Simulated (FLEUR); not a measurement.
# Magnetic state of EuZnGe from several starts, part 3 of 3

Wanted: the moments of EuZnGe and the energy of each order that was tried.

FLEUR MaX-R8.1; PBE with U = 6 eV on Eu f; all-electron FLAPW, Dirac cores, scalar-relativistic bands.

So far, largest spin moment in the muffin-tin sphere (μB): step 2 (order 1, typed as ferro ++) 6.95; step 3 (run 2 (antiferro +-)) 6.96.

## Step 5: Spin–orbit coupling, moments along [001]

Level of this step: PBE with U = 6 eV on Eu f; all-electron FLAPW, Dirac cores, scalar-relativistic bands with spin-orbit coupling (FLEUR).

Spin–orbit coupling ties the spins to the lattice and lets orbital moments form.

A new self-consistent run of the start ferro ++, with the moments along z. Here n_mmp_mat seeds f states of whole m by Hund's three rules.

inp.xml reads:

```
<?xml version="1.0" encoding="UTF-8" standalone="no"?>
<fleurInput fleurInputVersion="0.39">
   <comment>
      EuZnGe
   </comment>
   <calculationSetup>
      <cutoffs Kmax="3.6" Gmax="10.8" GmaxXC="10.8" numbands="206"/>
      <scfLoop itmax="120" minDistance="0.0001" maxIterBroyd="15" imix="Anderson" alpha="0.05" precondParam="0.0" spinf="2.0" sdNocoIR="T"/>
      <coreElectrons ctail="T" frcor="F" kcrel="0" coretail_lmax="0"/>
      <xcFunctional name="pbe" relativisticCorrections="F"/>
      <magnetism jspins="2"/>
      <soc l_soc="T" theta="0.0" phi="0.0" spav="F"/>
      <expertModes spex="0" secvar="F"/>
      <geometryOptimization l_f="F" forcealpha="1.0" forcemix="BFGS" epsdisp="0.00001" epsforce="0.00001"/>
      <ldaU l_linMix="F" mixParam="0.05" spinf="1.0"/>
   </calculationSetup>
   <cell>
      <bzIntegration valenceElectrons="86.0" mode="hist" fermiSmearingEnergy="0.00367493">
         <kPointListSelection listName="default-1"/>
         <xi:include xmlns:xi="http://www.w3.org/2001/XInclude" href="kpts.xml"> </xi:include>
      </bzIntegration>
      <xi:include xmlns:xi="http://www.w3.org/2001/XInclude" href="sym.xml"> </xi:include>
      <bulkLattice scale="1.0">
         <bravaisMatrix>
            <row-1>    8.0882323759898078     0.0000000000377945     0.0000000000000000</row-1>
            <row-2>   -4.0441161880326986     7.0046147093036844     0.0000000000000000</row-2>
            <row-3>    0.0000000000000000     0.0000000000000000    16.3694138776314482</row-3>
         </bravaisMatrix>
      </bulkLattice>
   </cell>
   <atomSpecies>
      <species name="Europium (7.000" element="Eu" atomicNumber="63">
         <mtSphere radius="2.8" gridPoints="925" logIncrement="0.014"/>
         <atomicCutoffs lmax="10" lnonsphr="8"/>
         <electronConfig flipSpins="F">
            <coreConfig>(1s1/2) (2s1/2) (2p1/2) (2p3/2) (3s1/2) (3p1/2) (3p3/2) (4s1/2) (3d3/2) (3d5/2) (4p1/2) (4p3/2) (4d3/2) (4d5/2)</coreConfig>
            <valenceConfig>(5s1/2) (5p1/2) (5p3/2) (6s1/2) (4f5/2) (4f7/2)</valenceConfig>
            <stateOccupation state="(4f5/2)" spinUp="3.0" spinDown="0.0"/>
            <stateOccupation state="(4f7/2)" spinUp="4.0" spinDown="0.0"/>
         </electronConfig>
         <energyParameters s="6" p="6" d="5" f="4"/>
         <ldaU l="3" U="6.0" J="0.0" l_amf="F"/>
         <lo type="SCLO" l="0" n="5" eDeriv="0"/>
         <lo type="SCLO" l="1" n="5" eDeriv="0"/>
      </species>
      <species name="Zinc (Zn)" element="Zn" atomicNumber="30">
         <mtSphere radius="2.28" gridPoints="753" logIncrement="0.016"/>
         <atomicCutoffs lmax="8" lnonsphr="6"/>
         <electronConfig flipSpins="F">
            <coreConfig>(1s1/2) (2s1/2) (2p1/2) (2p3/2) (3s1/2) (3p1/2) (3p3/2)</coreConfig>
            <valenceConfig>(4s1/2) (3d3/2) (3d5/2)</valenceConfig>
         </electronConfig>
         <energyParameters s="4" p="4" d="3" f="4"/>
      </species>
      <species name="Germanium (Ge)" element="Ge" atomicNumber="32">
         <mtSphere radius="2.28" gridPoints="753" logIncrement="0.016"/>
         <atomicCutoffs lmax="8" lnonsphr="6"/>
         <electronConfig flipSpins="F">
            <coreConfig>(1s1/2) (2s1/2) (2p1/2) (2p3/2) (3s1/2) (3p1/2) (3p3/2)</coreConfig>
            <valenceConfig>(4s1/2) (3d3/2) (3d5/2) (4p1/2) (4p3/2)</valenceConfig>
            <stateOccupation state="(4p1/2)" spinUp="0.333333" spinDown="0.333333"/>
            <stateOccupation state="(4p3/2)" spinUp="0.666667" spinDown="0.666667"/>
         </electronConfig>
         <energyParameters s="4" p="4" d="3" f="4"/>
      </species>
   </atomSpecies>
   <atomGroups>
      <atomGroup species="Europium (7.000">
         <relPos label="                   1">.0000000000 .0000000000 1.000/2.000</relPos>
         <relPos label="                   2">.0000000000 .0000000000 .0000000000</relPos>
         <force calculate="T" relaxXYZ="TTT"/>
      </atomGroup>
      <atomGroup species="Zinc (Zn)">
         <relPos label="                   3">-1.000/3.000 1.000/3.000 -1.000/4.000</relPos>
         <relPos label="                   4">1.000/3.000 -1.000/3.000 1.000/4.000</relPos>
         <force calculate="T" relaxXYZ="TTT"/>
      </atomGroup>
      <atomGroup species="Germanium (Ge)">
         <relPos label="                   5">-1.000/3.000 1.000/3.000 1.000/4.000</relPos>
         <relPos label="                   6">1.000/3.000 -1.000/3.000 -1.000/4.000</relPos>
         <force calculate="T" relaxXYZ="TTT"/>
      </atomGroup>
   </atomGroups>
   <output dos="F" band="F" slice="F">
      <bandDOS minEnergy="-.5*Htr" maxEnergy="0.5*Htr" sigma="0.015" storeEVData="T"/>
      <plotting iplot="0" polar="F">
         <plot TwoD="T" vec1="  1.0  0.0  0.0" vec2="  0.0  1.0  0.0" vec3="  0.0  0.0  1.0" zero="  0.0  0.0  0.0" file="plot"/>
      </plotting>
      <moessbauerParams electricFieldGradient="F" isomerShift="F" coreHyperfine="F" valenceHyperfine="F"/>
   </output>
</fleurInput>
```

crystal.txt reads:

```
EuZnGe
&input film=F cartesian=F /
4.28010824992  0.00000000002  0.00000000000
-2.14005412498  3.70668247537  0.00000000000
0.00000000000  0.00000000000  8.66232078000
1.8897261246
1.0 1.0 1.0

6
63 0.00000000000  0.00000000000  0.50000000000 : 7.000
63 0.00000000000  0.00000000000  0.00000000000 : 7.000
30 0.66666666667  0.33333333333  0.75000000000
30 0.33333333333  0.66666666667  0.25000000000
32 0.66666666667  0.33333333333  0.25000000000
32 0.33333333333  0.66666666667  0.75000000000

&soc 0.0000000 0.0000000 /
&kpt div1=10 div2=10 div3=6 gamma=T /
```

Command:

```sh
$ OMP_NUM_THREADS=1 inpgen -f crystal.txt > inpgen.log  # inp.xml is then edited as shown
$ OMP_NUM_THREADS=1 mpirun -n 8 fleur_MPI > fleur.log
```

The log of the run:

```text
[banner, memory and clock lines left out]
Welcome to FLEUR        (www.flapw.de)
      MaX-Release 8.1          (www.max-centre.eu)

 ========== k-point set info ==========
 Selected k-point list: default-1
 k-point list type: mesh
 10 x 10 x 6
 Number of k points: 72

 [... set-up left out ...]
 Iteration:     1   Distance:       8.52935742 me/bohr^3
 Iteration:     2   Distance:       7.05969066 me/bohr^3
 Iteration:     3   Distance:       3.68053579 me/bohr^3
 Iteration:     4   Distance:       2.67710932 me/bohr^3
 Iteration:     5   Distance:       1.28745997 me/bohr^3
 Iteration:     6   Distance:       0.69840559 me/bohr^3
 Iteration:     7   Distance:       0.38622607 me/bohr^3
 Iteration:     8   Distance:       0.17177403 me/bohr^3
 Iteration:     9   Distance:       0.10041060 me/bohr^3
 Iteration:    10   Distance:       0.06497985 me/bohr^3
 Iteration:    11   Distance:       0.02791615 me/bohr^3
 Iteration:    12   Distance:       0.01355386 me/bohr^3
 Iteration:    13   Distance:       0.00794342 me/bohr^3
 Iteration:    14   Distance:       0.00224237 me/bohr^3
 Iteration:    15   Distance:       0.00217416 me/bohr^3
 Iteration:    16   Distance:       0.00190416 me/bohr^3
 Iteration:    17   Distance:       0.00101739 me/bohr^3
 Iteration:    18   Distance:       0.00040445 me/bohr^3
 Iteration:    19   Distance:       0.00023378 me/bohr^3
 Iteration:    20   Distance:       0.00009167 me/bohr^3

 ********************************************************************
 Run finished successfully
 Stop message:
   all done
 ********************************************************************

--- out.xml (last complete iteration) ---
<iteration numberForCurrentRun="   20" overallNumber="   20">
         [... left out ...]
         <bandgap value="0.0000000064" units="eV"/>
         <sumValenceSingleParticleEnergies value="-17.1193588992" units="Htr"/>
         <FermiEnergy value="0.2613804248" units="Htr"/>
         [... left out ...]
         <magneticMomentsInMTSpheres units="muBohr">
            <globalMagMoment atomType="1" vec="0.00000   0.00000   6.94614"/>
            <globalMagMoment atomType="2" vec="0.00000   0.00000  -0.00035"/>
            <globalMagMoment atomType="3" vec="0.00000   0.00000  -0.04476"/>
         </magneticMomentsInMTSpheres>
         <orbitalMomentsInMTSpheres units="muBohr">
            <globalMagMoment atomType="1" vec="0.00000   0.00000  -0.02162"/>
            <globalMagMoment atomType="2" vec="0.00000   0.00000  -0.00002"/>
            <globalMagMoment atomType="3" vec="0.00000   0.00000   0.00065"/>
         </orbitalMomentsInMTSpheres>
         [... left out ...]
         <totalEnergy value="   -29495.5104025830" units="Htr">
            <sumOfEigenvalues value="   -17816.6086655000">
               <coreElectrons value="-17799.4893066008"/>
               <valenceElectrons value="-17.1193588992"/>
            </sumOfEigenvalues>
         [... left out ...]
            <freeEnergy value="-29495.5120180974"/>
            <extrapolationTo0K value="-29495.5112103402"/>
         </totalEnergy>
         [... left out ...]
         <ldaUDensityMatrixConvergence>
            <distance spin="1" distance="0.000001"/>
            <distance spin="2" distance="0.000000"/>
         </ldaUDensityMatrixConvergence>
         <densityConvergence units="me/bohr^3">
            <chargeDensity spin="1" distance="0.0000436518"/>
            <chargeDensity spin="2" distance="0.0000629900"/>
            <overallChargeDensity distance="0.0000916698"/>
            <spinDensity distance="0.0000578194"/>
         </densityConvergence>
      </iteration>
```

Run time: 6.6 min. Hardware: 8 MPI ranks of Arm Neoverse V2, shared host; peak memory 1.6 GiB; 53 min of CPU time.

Spin moment in the muffin-tin sphere by atom:

```csv
atom,spin moment in the muffin-tin sphere (μB)
Eu1,6.95
Eu2,6.95
Zn3,0.00
Zn4,0.00
Ge5,-0.04
Ge6,-0.04
```

Read from the output:

| Property | Result |
| --- | --- |
| free energy | -802613.7700 eV |
| program's band gap on this mesh (in a metal only a level spacing) | 6.40e-9 eV |
| magnetization | 14.11 μB |
| final state | ferromagnetic |
| orbital moment along the spin | -0.02162 μB |

Orbital moment in the sphere, along the spin axis by atom:

```csv
atom,"orbital moment in the sphere, along the spin axis (μB)"
Eu1,-0.0216
Eu2,-0.0216
Zn3,0.0000
Zn4,0.0000
Ge5,0.0006
Ge6,0.0006
```

## Step 6: Summary of results

- lowest state found: ferromagnetic (typed ferro ++)
- largest site spin moment: 6.95 μB
- next finished state: antiferromagnetic, 0.888 meV a seeded atom higher
- orbital moment on the atom of largest spin, along its spin (spin–orbit run): -0.0216 μB
- spin plus orbital moment: Eu 6.92 μB

**Reading.** The lowest state found is ferromagnetic, reached from the start ferro ++, with moments up to 6.95 μB. The two lowest states lie so close that the mesh, the functional or spin–orbit coupling could swap them. The shell is near half filling, where Hund's rules give no orbital moment. This is the lowest of 2 finished starts, no proof of the ground state. The f shell is half filled, so the spin-only picture is fair.

[Logs and program files are shortened in this print: banners, set-up blocks, solver, clock and traceback lines can be left out without a mark of their own.]

[Logs are printed without paths, hosts, clocks, repeated set-up lines and the standing remarks that a program may print on its own settings, such as how far it seeks lower states.]

[Hosts, paths, dates, database ids (printed as entryN), source tags and the programs' standing remarks are cut or masked in the printed files.]

[Where a cell is said to come from a database of computed structures, the database is the Materials Project.]
